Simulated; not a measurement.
Entries from a set of simulations; values are calculated unless marked as measured.

```
CsSnBr3 (Pm-3m): phonons and vibrational spectra
1.0
     5.76519    0.00000    0.00000
     0.00000    5.76519    0.00000
     0.00000    0.00000    5.76519
Cs Sn Br
1 1 3
Direct
  0.00000 0.00000 0.00000
  0.50000 0.50000 0.50000
  0.50000 0.00000 0.50000
  0.50000 0.50000 0.00000
  0.00000 0.50000 0.50000
# method: DFT PBEsol, scalar-relativistic, plane waves, PAW; PAW set soft_1
# program: unnamed code
# settings of one run: cutoff 420 eV, 6×6×6 k-mesh, 2×2×2 q-mesh, Gaussian occupations, smearing width 0.02 eV, PAW set soft 1
# cost: 4 runs, 4.9 min in all on 4 threads of Arm Neoverse V1, shared host (the runs of this entry)
# notes: The program’s warnings: eigensolver not converged and vibrations at or below zero. Spin-orbit coupling is left out, which can matter for the heavy elements here. The PAW files were made for PBE and serve the other functionals too. A phonon run warned that its eigensolver left some bands unconverged in a pass. An optical mode within 15 cm⁻¹ of zero is at the mercy of small errors in the force constants, and even its sign is uncertain. These are harmonic frequencies at zero temperature: anharmonic shifts, linewidths and thermal expansion are left out.
# space group after relaxation (within 0.01 Å): Pm-3m
# volume per atom: 38.3 Å³
# gap on the k-mesh: 0.220 eV
# highest optical mode at the zone centre (no LO-TO term): 67.8 cm⁻¹
# lowest optical zone-centre mode: 6.0 cm⁻¹
# lowest mode on the q mesh (acoustic modes at Γ apart): -24.1 cm⁻¹
# highest frequency on the path or at a solved wavevector: 158 cm⁻¹
# imaginary modes on the 2×2×2 q mesh: yes
```

[Logs are printed without paths, hosts, clocks, repeated set-up lines and the standing remarks that a program may print on its own settings, such as how far it seeks lower states.]

[Hosts, paths, dates, database ids (printed as entryN), source tags and the programs' standing remarks are cut or masked in the printed files.]
